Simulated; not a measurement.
# The substitutional impurity Al_Si in Sc2Si2O7 (C2/m) at charge −1

Wanted: the geometry of Al_Si at charge −1 in Sc2Si2O7 (C2/m), and the states that it brings. We take a cell of 88 host atoms with 1 Si taken out and 1 Al put in.

Program: an electronic-structure code. Level of theory: plane-wave PAW DFT, LDA; relaxation and single points of a defect supercell at fixed charge in a uniform background. Results are calculated unless marked as measured.

### Step 1. The structure

The cell holds 88 atoms: 16 Sc, 15 Si, 1 Al and 56 O. Its edges and angles: a = 10.567 Å, b = 10.567 Å, c = 9.316 Å, α = 97.6°, β = 97.6°, γ = 105.2°. It derives from Sc2Si2O7 (space group C2/m). Nearest the centre at fractional (0.386, 0.386, 0.296): Al4 at 0.00 Å, O75 at 1.61 Å, O10 at 1.63 Å, O8 at 1.63 Å, O5 at 1.63 Å, O11 at 2.61 Å, Si69 at 3.21 Å, Sc12 at 3.27 Å. The cell carries charge −1.

Screening for the image-charge correction: ε∞ = principal values (3.42, 3.62, 3.74), ε0 = principal values (8.95, 9.65, 11.81), computed on the host (DFPT, LDA).

The cell's shortest repeat is 9.3 Å.

### Step 2. Geometry, LDA

Random displacements of about 0.03 Å break the site symmetry at the start, so that the relaxation can reach a distorted minimum if there is one. Forces are taken at one point at (¼, ¼, ¼). The cell holds 1 electron more than the neutral one, with a uniform background that keeps it neutral on the whole.

File qm1.relax/input.yaml:

```yaml
crystal:
  lattice:
    - [6.41819359, -8.39483056, 0.00504041]
    - [6.41819359, 8.39483056, 0.00504041]
    - [-2.02838992, 0.0, 9.09298977]
  atoms:
    - { symbol: Sc, position: [0.15449492, 0.34550508, 0.0] }
    - { symbol: Sc, position: [0.34550508, 0.15449492, 0.0] }
    - { symbol: Si, position: [0.11355709, 0.11355709, 0.20410153] }
    - { symbol: Al, position: [0.38644291, 0.38644291, 0.29589847] }
    - { symbol: O, position: [0.46106211, 0.30161347, 0.39373069] }
    - { symbol: O, position: [0.19838653, 0.03893789, 0.10626931] }
    - { symbol: O, position: [0.03893789, 0.19838653, 0.10626931] }
    - { symbol: O, position: [0.30161347, 0.46106211, 0.39373069] }
    - { symbol: O, position: [0.0, 0.0, 0.25] }
    - { symbol: O, position: [0.30112085, 0.30112085, 0.13894627] }
    - { symbol: O, position: [0.19887915, 0.19887915, 0.36105373] }
    - { symbol: Sc, position: [0.15449492, 0.34550508, 0.5] }
    - { symbol: Sc, position: [0.34550508, 0.15449492, 0.5] }
    - { symbol: Si, position: [0.11355709, 0.11355709, 0.70410153] }
    - { symbol: Si, position: [0.38644291, 0.38644291, 0.79589847] }
    - { symbol: O, position: [0.46106211, 0.30161347, 0.89373069] }
    - { symbol: O, position: [0.19838653, 0.03893789, 0.60626931] }
    - { symbol: O, position: [0.03893789, 0.19838653, 0.60626931] }
    - { symbol: O, position: [0.30161347, 0.46106211, 0.89373069] }
    - { symbol: O, position: [0.0, 0.0, 0.75] }
    - { symbol: O, position: [0.30112085, 0.30112085, 0.63894627] }
    - { symbol: O, position: [0.19887915, 0.19887915, 0.86105373] }
    - { symbol: Sc, position: [0.15449492, 0.84550508, 0.0] }
    - { symbol: Sc, position: [0.34550508, 0.65449492, 0.0] }
    - { symbol: Si, position: [0.11355709, 0.61355709, 0.20410153] }
    - { symbol: Si, position: [0.38644291, 0.88644291, 0.29589847] }
    - { symbol: O, position: [0.46106211, 0.80161347, 0.39373069] }
    - { symbol: O, position: [0.19838653, 0.53893789, 0.10626931] }
    - { symbol: O, position: [0.03893789, 0.69838653, 0.10626931] }
    - { symbol: O, position: [0.30161347, 0.96106211, 0.39373069] }
    - { symbol: O, position: [0.0, 0.5, 0.25] }
    - { symbol: O, position: [0.30112085, 0.80112085, 0.13894627] }
    - { symbol: O, position: [0.19887915, 0.69887915, 0.36105373] }
    - { symbol: Sc, position: [0.15449492, 0.84550508, 0.5] }
    - { symbol: Sc, position: [0.34550508, 0.65449492, 0.5] }
    - { symbol: Si, position: [0.11355709, 0.61355709, 0.70410153] }
    - { symbol: Si, position: [0.38644291, 0.88644291, 0.79589847] }
    - { symbol: O, position: [0.46106211, 0.80161347, 0.89373069] }
    - { symbol: O, position: [0.19838653, 0.53893789, 0.60626931] }
    - { symbol: O, position: [0.03893789, 0.69838653, 0.60626931] }
    - { symbol: O, position: [0.30161347, 0.96106211, 0.89373069] }
    - { symbol: O, position: [0.0, 0.5, 0.75] }
    - { symbol: O, position: [0.30112085, 0.80112085, 0.63894627] }
    - { symbol: O, position: [0.19887915, 0.69887915, 0.86105373] }
    - { symbol: Sc, position: [0.65449492, 0.34550508, 0.0] }
    - { symbol: Sc, position: [0.84550508, 0.15449492, 0.0] }
    - { symbol: Si, position: [0.61355709, 0.11355709, 0.20410153] }
    - { symbol: Si, position: [0.88644291, 0.38644291, 0.29589847] }
    - { symbol: O, position: [0.96106211, 0.30161347, 0.39373069] }
    - { symbol: O, position: [0.69838653, 0.03893789, 0.10626931] }
    - { symbol: O, position: [0.53893789, 0.19838653, 0.10626931] }
    - { symbol: O, position: [0.80161347, 0.46106211, 0.39373069] }
    - { symbol: O, position: [0.5, 0.0, 0.25] }
    - { symbol: O, position: [0.80112085, 0.30112085, 0.13894627] }
    - { symbol: O, position: [0.69887915, 0.19887915, 0.36105373] }
    - { symbol: Sc, position: [0.65449492, 0.34550508, 0.5] }
    - { symbol: Sc, position: [0.84550508, 0.15449492, 0.5] }
    - { symbol: Si, position: [0.61355709, 0.11355709, 0.70410153] }
    - { symbol: Si, position: [0.88644291, 0.38644291, 0.79589847] }
    - { symbol: O, position: [0.96106211, 0.30161347, 0.89373069] }
    - { symbol: O, position: [0.69838653, 0.03893789, 0.60626931] }
    - { symbol: O, position: [0.53893789, 0.19838653, 0.60626931] }
    - { symbol: O, position: [0.80161347, 0.46106211, 0.89373069] }
    - { symbol: O, position: [0.5, 0.0, 0.75] }
    - { symbol: O, position: [0.80112085, 0.30112085, 0.63894627] }
    - { symbol: O, position: [0.69887915, 0.19887915, 0.86105373] }
    - { symbol: Sc, position: [0.65449492, 0.84550508, 0.0] }
    - { symbol: Sc, position: [0.84550508, 0.65449492, 0.0] }
    - { symbol: Si, position: [0.61355709, 0.61355709, 0.20410153] }
    - { symbol: Si, position: [0.88644291, 0.88644291, 0.29589847] }
    - { symbol: O, position: [0.96106211, 0.80161347, 0.39373069] }
    - { symbol: O, position: [0.69838653, 0.53893789, 0.10626931] }
    - { symbol: O, position: [0.53893789, 0.69838653, 0.10626931] }
    - { symbol: O, position: [0.80161347, 0.96106211, 0.39373069] }
    - { symbol: O, position: [0.5, 0.5, 0.25] }
    - { symbol: O, position: [0.80112085, 0.80112085, 0.13894627] }
    - { symbol: O, position: [0.69887915, 0.69887915, 0.36105373] }
    - { symbol: Sc, position: [0.65449492, 0.84550508, 0.5] }
    - { symbol: Sc, position: [0.84550508, 0.65449492, 0.5] }
    - { symbol: Si, position: [0.61355709, 0.61355709, 0.70410153] }
    - { symbol: Si, position: [0.88644291, 0.88644291, 0.79589847] }
    - { symbol: O, position: [0.96106211, 0.80161347, 0.89373069] }
    - { symbol: O, position: [0.69838653, 0.53893789, 0.60626931] }
    - { symbol: O, position: [0.53893789, 0.69838653, 0.60626931] }
    - { symbol: O, position: [0.80161347, 0.96106211, 0.89373069] }
    - { symbol: O, position: [0.5, 0.5, 0.75] }
    - { symbol: O, position: [0.80112085, 0.80112085, 0.63894627] }
    - { symbol: O, position: [0.69887915, 0.69887915, 0.86105373] }
  host:
    repeats: [2, 2, 2]
    atoms:
      - { symbol: Sc, position: [0.30898984, 0.69101016, 0.0] }
      - { symbol: Sc, position: [0.69101016, 0.30898984, 0.0] }
      # ... 9 more atoms of the perfect host
total_charge: -1
basis:
  ecutwfc: 420
  xc_grid: 2
hamiltonian:
  xc: lda
kpoints:
  mp_grid: { grid: [1, 1, 1], shift: [0.25, 0.25, 0.25] }
scf:
  occupations: { method: fixed }
  max_iter: 100
output:
  forces: true
  charged_corrections:
    epsilon: [[3.73, 0.0, 0.05], [0.0, 3.62, 0.0], [0.05, 0.0, 3.43]]
    static_epsilon: [[11.7, 0.0, -0.56], [0.0, 9.65, 0.0], [-0.56, 0.0, 9.06]]
    defect_position: [0.388141, 0.388141, 0.295989]
relax:
  f_tol: 0.03
  max_steps: 80
  random_displacement: { amplitude: 0.03, seed: 6623 }
checkpoint:
  write: "../qm1.relax.run"
  compress: false
  write_wavefunctions: true
  write_every: 100000
```

Run with:

```console
$ dft run input.yaml --threads 4 --pin off --max-ram 6594MiB --backend cpu --events-out ev --progress --plain --runs-dir out
```

Numbers of over 12 decimals in the logs are rounded to 6 here.

Log:

```text
[... repeated set-up lines and file paths are left out, and long positions are rounded to six places ...]
Engine: dft, aarch64-unknown-linux-gnu
Pseudopotentials: kind: paw
Pseudopotential: Sc, paw, valence charge 11, recommended cutoff 420 eV (normal), Sc.paw
Pseudopotential: Si, paw, valence charge 4, recommended cutoff 420 eV (normal), Si.paw
Pseudopotential: Al, paw, valence charge 3, recommended cutoff 420 eV (normal), Al.paw
Pseudopotential: O, paw, valence charge 6, recommended cutoff 420 eV (normal), O.paw
Functional definition: SPW92
  exchange = slater_x
  correlation = pw_c
Crystal: 88 atoms, lattice volume = 980.026 Å³
Basis set: ecut = 420 eV, 19163 PW (Γ), exchange–correlation on 144×144×128 points (8 copies of the dense FFT grid, shifted against one another)
Bands: 376, of which v1, the nominal top of the filled ones, is band 288 counted from 1 (287 counted from 0)
Symmetry: 1 space group operations
k-points: 1
Non-local potential: Sc, projectors of the file, l = 0: 3, l = 1: 2, l = 2: 3, l = 3: 1
Non-local potential: Si, projectors of the file, l = 0: 2, l = 1: 2, l = 2: 2
Non-local potential: Al, projectors of the file, l = 0: 2, l = 1: 2, l = 2: 1
Non-local potential: O, projectors of the file, l = 0: 2, l = 1: 2, l = 2: 1
PAW form: soft (Blöchl's): semilocal exchange-correlation on the pseudo side does not see the compensation charge
PAW frozen core: Sc, regenerated for the run's functional, and the local potential with it (the file was generated under x = pbe(κ = 0.804, μ = 0.219515), c = pbe(β = 0.066725))
PAW frozen core: Si, regenerated for the run's functional, and the local potential with it (the file was generated under x = pbe(κ = 0.804, μ = 0.219515), c = pbe(β = 0.066725))
PAW frozen core: Al, regenerated for the run's functional, and the local potential with it (the file was generated under x = pbe(κ = 0.804, μ = 0.219515), c = pbe(β = 0.066725))
PAW frozen core: O, regenerated for the run's functional, and the local potential with it (the file was generated under x = pbe(κ = 0.804, μ = 0.219515), c = pbe(β = 0.066725))
PAW one-centre angular grid: Sc, 590 points (default); XC on 64 Gauss nodes
PAW one-centre angular grid: Si, 110 points (default); XC on 64 Gauss nodes
PAW one-centre angular grid: Al, 110 points (default); XC on 64 Gauss nodes
PAW one-centre angular grid: O, 110 points (default); XC on 64 Gauss nodes
Initial density: superposition of atomic densities (neutral atoms scaled as one to the charged cell's electrons: chi_scale 0, normalization atom), corrected by the library's trained network
Initial wavefunctions: pseudopotential atomic-orbital guess
Functional: x = slater, c = lda
SCF iter   1: F=—  HF=-74299.064048 eV  |F-HF|=—  |Δ(HF+E_count)|=         —  Δρ=1.89e-2  dr2=3.04e0  ethr=1.77e-3  ⟨swp⟩=5.0  Hψ=1152  notcnv=0  defer=84
preconditioner: auto → Resta (q_TF=auto, 2.497 Å⁻¹)  ε∞=4.0  [insulator: Δε(μ)=3.571 eV  Ē_g=15.944 eV  n_scr=254 (ndim 8)  ℏωp=27.7 eV  f_vac=0.044  ε∞_Penn≈4.0]
SCF iter   2: F=—  HF=-74298.212447 eV  |F-HF|=—  |Δ(HF+E_count)|=   8.52e-1  Δρ=5.30e-3  dr2=1.61e-1  ethr=5.28e-4  ⟨swp⟩=2.0  Hψ=569  notcnv=0  defer=86
SCF iter   3: F=—  HF=-74298.172619 eV  |F-HF|=—  |Δ(HF+E_count)|=   3.98e-2  Δρ=2.39e-3  dr2=4.31e-2  ethr=2.80e-5  ⟨swp⟩=3.0  Hψ=457  notcnv=0  defer=86
SCF iter   4: F=—  HF=-74298.164601 eV  |F-HF|=—  |Δ(HF+E_count)|=   8.02e-3  Δρ=1.23e-3  dr2=1.37e-2  ethr=7.48e-6  ⟨swp⟩=2.0  Hψ=465  notcnv=0  defer=86
SCF iter   5: F=—  HF=-74298.162789 eV  |F-HF|=—  |Δ(HF+E_count)|=   1.81e-3  Δρ=2.98e-4  dr2=1.01e-3  ethr=2.38e-6  ⟨swp⟩=2.0  Hψ=550  notcnv=0  defer=86
SCF iter   6: F=—  HF=-74298.162654 eV  |F-HF|=—  |Δ(HF+E_count)|=   1.35e-4  Δρ=9.30e-5  dr2=1.05e-4  ethr=1.75e-7  ⟨swp⟩=2.0  Hψ=464  notcnv=0  defer=86
SCF iter   7: F=—  HF=-74298.162665 eV  |F-HF|=—  |Δ(HF+E_count)|=   1.07e-5  Δρ=5.91e-5  dr2=2.96e-5  ethr=1.83e-8  ⟨swp⟩=2.0  Hψ=516  notcnv=0  defer=86
SCF iter   8: F=-74298.162662 eV  HF=-74298.162662 eV  |F-HF|=2.41e-8  |Δ(HF+E_count)|=   3.31e-6  Δρ=9.81e-6  dr2=7.45e-7  ethr=3.91e-9  ⟨swp⟩=4.0  Hψ=904  notcnv=0
SCF 1 converged in 8 iterations: F = -74298.162662 eV  dr2 = 7.45e-7
  greatest PAW one-centre occupation: 0.998 electrons in one spin orbital (limit 2), on the Sc atom at site 56 (counted from 0), in its partial waves of l = 0
relax step   1: F+E_penalty+E_count = -74298.16266183 eV  Δ(F+E_penalty+E_count) = +0.000e0 eV  max|allowed force component| = 6.891e0 eV/Å  Δτ_max = 0.0000 Å  (8 SCF iters, dr2 threshold 2.25e-5 eV, accepted)
[... the SCF cycles and remarks between the steps are left out from here to the last step ...]
relax step   2: F+E_penalty+E_count = -74299.73910653 eV  Δ(F+E_penalty+E_count) = -1.576e0 eV  max|allowed force component| = 3.627e0 eV/Å  Δτ_max = 0.0732 Å  (6 SCF iters, dr2 threshold 1.00e-4 eV, accepted)
relax step   3: F+E_penalty+E_count = -74300.22090982 eV  Δ(F+E_penalty+E_count) = -4.818e-1 eV  max|allowed force component| = 1.407e0 eV/Å  Δτ_max = 0.2000 Å  (6 SCF iters, dr2 threshold 1.00e-4 eV, accepted)
relax step   4: F+E_penalty+E_count = -74300.31979617 eV  Δ(F+E_penalty+E_count) = -9.889e-2 eV  max|allowed force component| = 6.557e-1 eV/Å  Δτ_max = 0.1366 Å  (6 SCF iters, dr2 threshold 1.00e-4 eV, accepted)
relax step   5: F+E_penalty+E_count = -74300.37395899 eV  Δ(F+E_penalty+E_count) = -5.416e-2 eV  max|allowed force component| = 1.940e-1 eV/Å  Δτ_max = 0.1042 Å  (5 SCF iters, dr2 threshold 6.47e-5 eV, accepted)
relax step   6: F+E_penalty+E_count = -74300.38050630 eV  Δ(F+E_penalty+E_count) = -6.547e-3 eV  max|allowed force component| = 5.569e-2 eV/Å  Δτ_max = 0.0219 Å  (5 SCF iters, dr2 threshold 3.30e-6 eV, accepted)
SCF iter   1: F=—  HF=-74300.379699 eV  |F-HF|=—  |Δ(HF+E_count)|=         —  Δρ=5.56e-4  dr2=1.81e-3  ethr=3.37e-6  ⟨swp⟩=5.0  Hψ=685  notcnv=0  defer=86
SCF iter   2: F=—  HF=-74300.379345 eV  |F-HF|=—  |Δ(HF+E_count)|=   3.54e-4  Δρ=3.03e-4  dr2=5.58e-4  ethr=3.13e-7  ⟨swp⟩=2.0  Hψ=545  notcnv=0  defer=84
SCF iter   3: F=—  HF=-74300.379169 eV  |F-HF|=—  |Δ(HF+E_count)|=   1.77e-4  Δρ=1.11e-4  dr2=9.71e-5  ethr=9.69e-8  ⟨swp⟩=2.0  Hψ=510  notcnv=0  defer=84
SCF iter   4: F=—  HF=-74300.380846 eV  |F-HF|=—  |Δ(HF+E_count)|=   1.68e-3  Δρ=2.37e-5  dr2=3.86e-6  ethr=1.69e-8  ⟨swp⟩=2.0  Hψ=509  notcnv=0  defer=84
SCF iter   5: F=—  HF=-74300.380845 eV  |F-HF|=—  |Δ(HF+E_count)|=   2.85e-7  Δρ=8.64e-6  dr2=6.25e-7  ethr=6.69e-10  ⟨swp⟩=2.0  Hψ=510  notcnv=0  defer=84
SCF iter   6: F=—  HF=-74300.380845 eV  |F-HF|=—  |Δ(HF+E_count)|=   4.32e-8  Δρ=4.26e-6  dr2=1.38e-7  ethr=1.09e-10  ⟨swp⟩=2.0  Hψ=510  notcnv=0  defer=84
SCF iter   7: F=-74300.380845 eV  HF=-74300.380845 eV  |F-HF|=2.23e-9  |Δ(HF+E_count)|=   2.27e-8  Δρ=1.28e-6  dr2=1.27e-8  ethr=1.74e-11  ⟨swp⟩=4.0  Hψ=902  notcnv=0
SCF 7 converged in 7 iterations: F = -74300.380845 eV  dr2 = 1.27e-8
relax step   7: F+E_penalty+E_count = -74300.38084529 eV  Δ(F+E_penalty+E_count) = -3.390e-4 eV  max|allowed force component| = 2.476e-2 eV/Å  Δτ_max = 0.0133 Å  (7 SCF iters, accepted)
NSCF: frozen V_eff on 1 k-points
the band table was solved once a step of the walk had ended and its energy, with any forces and stress, was formed, with the checks that follow a solve (1587 applications of the Hamiltonian). They found nothing against the state; [...]
SCF converged after 7 iterations
Free energy (F): -74300.380845 eV
Harris-Foulkes:  -74300.380845 eV  (|F-HF|=2.23e-9)
Internal energy: -74300.380845 eV  (E = F + TS)
E sigma→0 (E₀):  -74300.380845 eV
Fermi energy:    6.360338 eV
--- Per-component energies (eV) ---
  E_band       = -3181.311563
  E_kinetic    = 14856.235881
  E_local      = -35883.483556  (includes V_loc(G=0)·N_el)
  E_nonlocal   = 4502.024923
  E_hartree    = 12731.911724
  E_xc         = -6657.000547
  E_vxc        = -8127.113298  (∫ρ·V_xc dr)
  E_paw        = -30555.143002  (= ΣΔE_a)
  E_vpaw       = -3992.944716  (= ΣTr[D̂ρ^β])
  E_aug_tail   = 0.145536  (compensation charges beyond the density's cutoff)
  E_ewald      = -33306.698849
  E_core_change = 11.627045  (= ΣΔE_core)
  E_smearing   = -0.000000  (= −TS)
  E_closure    = -0.000000  (closes the sum)
  E_deformation_potential = -16.535833  (in the stress; not in F)
  Σ components = -74300.380845   (vs F -74300.380845, Δ=0.00e0)
--- Forces (eV/Å), atoms counted from 1 ---
  atom   1  Sc    -0.00119464    -0.00062775     0.00386506
  atom   2  Sc     0.00623618     0.00053184     0.00693873
  [... 1 atom left out ...]
  atom   4  Al     0.00754642    -0.02475948    -0.00791066
  atom   5  O     -0.00349994     0.00801865    -0.00236665
  [... 2 atoms left out ...]
  atom   8  O     -0.00823702     0.00172826     0.00205495
  [... 1 atom left out ...]
  atom  10  O     -0.00424228     0.00010768    -0.00435874
  atom  11  O     -0.01209953     0.00699625     0.00430390
  atom  12  Sc     0.00145626     0.00933713     0.00663516
  atom  13  Sc     0.00580079    -0.01199939     0.00534263
  [... 37 atoms left out ...]
  atom  51  O     -0.00070753    -0.00396134    -0.00247678
  [... 17 atoms left out ...]
  atom  69  Si     0.00617125    -0.01252030     0.01023860
  [... 5 atoms left out ...]
  atom  75  O     -0.00842366     0.01095179     0.00258531
  [... 13 atoms left out ...]
  max |Σ_I F_I| component: 3.35e-5 eV/Å
--- Charged-cell corrections in eV (Makov–Payne, q = -1.000 e, ε = [[11.700, 0.000, -0.560], [0.000, 9.650, 0.000], [-0.560, 0.000, 9.060]]) ---
  F (periodic)     = -74300.380845  (uncorrected; the corrections below are reported, never added to it)
  E_corr1          = +0.205605  (monopole, q²α_M/2ε̄L, of the cell on which ε is isotropic)
  F Makov-Payne    = -74300.175241  (F + E_corr1; no measured alignment; for a localised charge, not one spread in a band: unchecked)
  no potential alignment in this run, which stands beside a crystal: run the host's input off dft write-host-input, and read the two finished runs by dft place-levels (neither reads a slab, a wire or a sheet, whose cell leaves a vacuum)
--- Band table (eV) ---
  k-point 0: bands = ["-40.4953", "-40.4933", "-40.4809", "-40.4761", [... 368 left out ...] "14.9731", "15.1184", "15.1430", "15.3251"]
--- Relaxed structure (7 steps of the walk, 7 accepted, 0 SCFs on fresh bases) ---
  F+E_penalty+E_count = -74300.38084529 eV   max|allowed force component| = 2.476e-2 eV/Å
  atoms:
    - { symbol: Sc, position: [0.155370, 0.343788, -0.001796] }
    - { symbol: Sc, position: [0.343607, 0.155498, -0.001802] }
    [... 1 atom left out ...]
    - { symbol: Al, position: [0.379806, 0.379961, 0.296150] }
    - { symbol: O, position: [0.466117, 0.293553, 0.399621] }
    [... 2 atoms left out ...]
    - { symbol: O, position: [0.293557, 0.466361, 0.399532] }
    [... 1 atom left out ...]
    - { symbol: O, position: [0.291478, 0.291677, 0.126216] }
    - { symbol: O, position: [0.204589, 0.204693, 0.357882] }
    - { symbol: Sc, position: [0.156650, 0.349715, 0.499270] }
    - { symbol: Sc, position: [0.349553, 0.156747, 0.499318] }
    [... 37 atoms left out ...]
    - { symbol: O, position: [0.538085, 0.197617, 0.105719] }
    [... 17 atoms left out ...]
    - { symbol: Si, position: [0.611985, 0.612020, 0.203813] }
    [... 5 atoms left out ...]
    - { symbol: O, position: [0.498307, 0.497575, 0.239753] }
    [... 13 atoms left out ...]
```

It took 1.8 min on 4 threads of Arm Neoverse V2, shared host; peak memory 2.2 GiB; 6.9 min of CPU time.

The steps of the relaxation:

| step | energy less that of the first step (eV) | largest force component (eV/Å) |
| --- | --- | --- |
| 1 | 0.0000 | 6.8909 |
| 2 | -1.5764 | 3.6271 |
| 3 | -2.0582 | 1.4067 |
| 4 | -2.1571 | 0.6557 |
| 5 | -2.2113 | 0.1940 |
| 6 | -2.2178 | 0.0557 |
| 7 | -2.2182 | 0.0248 |

The atoms that moved most (Å, from the sites as typed, ahead of the random displacement, the mean shift of all atoms taken out):

| atom | dx | dy | dz | length |
| --- | --- | --- | --- | --- |
| O10 | -0.095 | 0.001 | -0.117 | 0.151 |
| O5 | -0.030 | -0.111 | 0.052 | 0.126 |
| O8 | -0.028 | 0.111 | 0.051 | 0.126 |
| O9 | 0.049 | -0.002 | 0.090 | 0.102 |
| O75 | -0.004 | -0.007 | -0.095 | 0.095 |
| O11 | 0.082 | 0.000 | -0.030 | 0.087 |
| Al4 | -0.083 | 0.000 | 0.001 | 0.083 |
| O64 | -0.007 | -0.062 | 0.038 | 0.073 |

The largest force component ends at 0.0248 eV/Å, within the tolerance of 0.03 eV/Å. The energy fell by 2.22 eV, counted from the randomly displaced start.

Neighbours of Al4 at the end:

| atom | distance (Å) |
| --- | --- |
| O75 | 1.708 |
| O10 | 1.736 |
| O8 | 1.740 |
| O5 | 1.741 |
| O11 | 2.440 |
| Sc12 | 3.191 |
| Sc13 | 3.192 |
| Si69 | 3.276 |
| Si3 | 3.310 |
| Sc1 | 3.315 |
| Sc2 | 3.315 |

(Part 1 of 2 ends here.)

[Logs are printed without paths, hosts, clocks, repeated set-up lines and the standing remarks that a program may print on its own settings, such as how far it seeks lower states.]

[Hosts, paths, dates, database ids (printed as entryN), source tags and the programs' standing remarks are cut or masked in the printed files.]

[A defect's name tells the site on which it was built; relaxed atoms can leave that site.]

[For some hosts the program warned that the k-mesh of the response run may be too coarse for force constants and the static dielectric constant; such warnings are not shown here.]
